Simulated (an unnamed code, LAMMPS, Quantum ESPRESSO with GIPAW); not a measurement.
# Melt-quench, DFT and GIPAW on a model phosphosilicate glass, part 2 of 2

LAMMPS, the unnamed code and Quantum ESPRESSO with GIPAW; PBE.

So far. Step 3 (Field gradients): The largest coupling is 8.1 MHz, on O20 (bridging P-O-Si).

### Step 6. Sites, surroundings and shifts (continued)

Simulated spectrum: 29Si MAS at 15 kHz, 14.1 T (119.4 MHz), lines broadened by 4 ppm; rigid lattice, with dipolar and J couplings left out.

δ (ppm), intensity and a bar:
```
       80       0.00 
       71       0.00 
       61       0.00 
       52       0.01 
       43       0.00 
       33       0.02 
       24       0.00 
       14       0.00 
        5       0.00 
       -4       0.00 
      -14       0.00 
      -23       0.00 
      -32       0.00 
      -42       0.00 
      -51       0.00 
      -60       0.01 
      -70       0.27 ########
      -73       0.89 ###########################
      -79       0.02 #
      -89       0.04 #
      -95       0.94 ############################
      -98       0.93 ############################
      -99       1.00 ##############################
     -107       0.02 
     -117       0.00 
     -126       0.00 
     -135       0.00 
     -145       0.00 
     -154       0.00 
     -163       0.00 
     -173       0.00 
     -182       0.00 
     -192       0.00 
     -201       0.00 
     -210       0.00 
     -220       0.02 #
     -229       0.00 
     -238       0.00 
     -247       0.00
```

Well-separated maxima, weaker and overlapping ones left out (ppm: height): -73: 0.89, -95: 0.94, -99: 1.00. Spinning sidebands lie 126 ppm apart.

Simulated spectrum: 31P MAS at 15 kHz, 23.5 T (405.4 MHz), lines broadened by 4 ppm; rigid lattice, with dipolar and J couplings left out.

δ (ppm), intensity and a bar:
```
    121.1       0.00 
    113.3       0.00 
    105.5       0.00 
     97.8       0.01 
     90.0       0.00 
     82.2       0.00 
     74.4       0.00 
     66.6       0.08 ##
     59.5       0.08 ###
     58.8       0.08 ##
     51.1       0.00 
     43.3       0.00 
     35.5       0.01 
     29.7       0.20 ######
     27.7       0.12 ####
     22.5       0.42 ############
     19.9       0.18 #####
     12.1       0.01 
      4.4       0.01 
     -3.4       0.10 ###
     -7.3       1.00 ##############################
    -11.2       0.21 ######
    -14.5       0.62 ###################
    -19.0       0.06 ##
    -26.8       0.01 
    -34.6       0.01 
    -42.3       0.15 #####
    -44.3       0.31 #########
    -50.1       0.19 ######
    -52.1       0.29 #########
    -57.9       0.01 
    -65.7       0.00 
    -73.5       0.00 
    -81.3       0.03 #
    -89.0       0.13 ####
    -96.8       0.00 
   -104.6       0.00 
   -112.4       0.00 
   -120.2       0.00 
   -128.0       0.01 
   -135.7       0.00 
   -143.5       0.00 
   -150.7       0.00
```

Well-separated maxima, weaker and overlapping ones left out (ppm: height): 66.6: 0.08, 59.5: 0.08, 29.7: 0.20, 22.5: 0.42, -7.3: 1.00, -14.5: 0.62, -44.3: 0.31, -52.1: 0.29, -89.0: 0.13. Spinning sidebands lie 37 ppm apart.

Simulated spectrum: 23Na fast MAS, 7.05 T (79.4 MHz), central transition to second order, lines broadened by 2.5 ppm; rigid lattice, with dipolar and J couplings and satellite transitions left out.

δ (ppm), intensity and a bar:
```
     33.9       0.00 
     27.9       0.00 
     21.9       0.00 
     15.9       0.03 #
      9.9       0.04 #
      3.9       0.06 ##
     -2.1       0.47 ##############
     -8.1       0.65 ####################
    -10.6       0.77 #######################
    -14.1       0.69 #####################
    -20.1       0.76 #######################
    -25.1       1.00 ##############################
    -26.1       0.95 ############################
    -32.0       0.67 ####################
    -38.0       0.48 ##############
    -44.0       0.39 ############
    -50.0       0.43 #############
    -56.0       0.29 #########
    -62.0       0.26 ########
    -68.0       0.30 #########
    -74.0       0.17 #####
    -80.0       0.14 ####
    -86.0       0.07 ##
    -92.0       0.06 ##
    -98.0       0.04 #
   -103.9       0.04 #
   -109.9       0.04 #
   -115.9       0.03 #
   -121.9       0.03 #
   -127.9       0.03 #
   -133.9       0.03 #
   -139.9       0.03 #
   -145.9       0.03 #
   -151.9       0.03 #
   -157.9       0.01 
   -163.9       0.00 
   -169.9       0.00 
   -175.4       0.00
```

Well-separated maxima, weaker and overlapping ones left out (ppm: height): -10.6: 0.77, -25.1: 1.00.

### Step 7. Beside measured glasses

The compositions differ from the model's, so these are comparisons of like units and no test of the model as a whole.

```csv
nucleus,unit,quantity,"model, mean",atoms,measured,in,source
29Si,Q1,δ_iso,-72.6 ppm,1,-75 ppm,CaO–SiO2−(P2O5) glasses,"“Local structures of mesoporous bioactive glasses and their surface alterations in vitro: inferences from solid-state nuclear magnetic resonance” (2012; pmc:3270387), quoting earlier work"
29Si,Q2,δ_iso,-94.3 ppm,1,-83 ppm,CaO–SiO2−(P2O5) glasses,"“Local structures of mesoporous bioactive glasses and their surface alterations in vitro: inferences from solid-state nuclear magnetic resonance” (2012; pmc:3270387), quoting earlier work"
```

### Step 8. What came out

| Property | Result |
| --- | --- |
| non-bridging anions per network cation | 2.00 |
| 29Si in Q1 | 1 atom, mean δ_iso -72.6 ppm |
| 29Si in Q2 | 1 atom, mean δ_iso -94.3 ppm |
| 29Si in Q4 | 1 atom, mean δ_iso -98.9 ppm |
| 31P in Q1 | 1 atom, mean δ_iso -7.4 ppm |
| 31P in Q2 | 1 atom, mean δ_iso -14.8 ppm |
| 23Na, Na with 5 neighbours | 2 atoms, mean δ_iso 10.6 ppm, mean P_Q 3.84 MHz |
| 23Na, Na with 6 neighbours | 1 atom, mean δ_iso 2.8 ppm, mean P_Q 2.83 MHz |
| 23Na, Na with 4 neighbours | 1 atom, mean δ_iso 2.1 ppm, mean P_Q 2.24 MHz |
| 17O, non-bridging P-O | 5 atoms, mean σ_iso 140.4 ppm, mean P_Q 5.57 MHz |
| 17O, bridging P-O-Si | 3 atoms, mean σ_iso 154.6 ppm, mean P_Q 7.54 MHz |
| 17O, non-bridging Si-O | 5 atoms, mean σ_iso 156.1 ppm, mean P_Q 3.35 MHz |
| 17O, bridging Si-O-Si | 2 atoms, mean σ_iso 188.0 ppm, mean P_Q 5.43 MHz |
| 43Ca, Ca with 5 neighbours | 1 atom, mean σ_iso 1084 ppm, mean P_Q 5.77 MHz |
| 43Ca, Ca with 6 neighbours | 1 atom, mean σ_iso 1089 ppm, mean P_Q 2.01 MHz |

In words: The 26 atoms fall into 14 classes of surroundings; 29Si covers δ_iso -98.9 to -72.6 ppm over Q1, Q2 and Q4. The mean 29Si shift doesn't fall clearly at every step from Q1 to Q4 here (-21.7 and -2.3 ppm per bridge), as the usual order would have it; the classes hold few atoms. The mean 31P shift falls with the number of bridging anions, by 7 ppm per bridge from Q1 to Q2, the order on which Qn assignments rest, though with so few atoms angles weigh in as well. Non-bridging oxygens have smaller couplings than bridging ones (mean P_Q 4.5 against 6.7 MHz), as their bonds to the modifiers are more ionic. The cell grew by 7.4 % in volume. Of the shifts compared, 29Si in Q2 lies farthest from the measured value, by 11.3 ppm, and 29Si in Q1 nearest, by 2.4 ppm. A cell this small, quenched at 20 K/ps, samples local units but gives no reliable shares of them. Strain and the lack of motion tend to raise the couplings of tetrahedral and modifier sites above measured ones. In tests on four oxide crystals this set-up gave field gradients 4 to 9 % above those of a second PAW code at oxygen, and 6 % below at Al in corundum. Semilocal functionals place the empty d states of Ca too low, which deshields neighbouring O and F too much. The k mesh (2×2×2, shifted) is coarse and was not converged for this cell.

Wall times in the study that this comes from, which may hold more runs than are used here (Na4Ca2Si3P2O15, 26 atoms), on shared hosts:

| program | run | level | k-mesh | cutoff | hardware | wall time |
| --- | --- | --- | --- | --- | --- | --- |
| unnamed code | cell relaxation | PBE | 2×2×2 | 420 eV | 4 threads of Arm Neoverse V1 | 2.5 min |
| unnamed code | SCF and fields at the nuclei | PBE | 2×2×2 | 420 eV | 4 threads of Arm Neoverse V1 | 10 s |

Each time is that of one step. Some steps read the files of earlier runs, which need not all be listed here.

[Logs are printed without paths, hosts, clocks, repeated set-up lines and the standing remarks that a program may print on its own settings, such as how far it seeks lower states.]

[Hosts, paths, dates, database ids (printed as entryN), source tags and the programs' standing remarks are cut or masked in the printed files.]

[Where a shifted k mesh is named, it is that of the shielding runs; field gradients and relaxations by the unnamed code can have run on the unshifted mesh.]

[This study's Quantum ESPRESSO runs used a patched development version (8.0dev).]
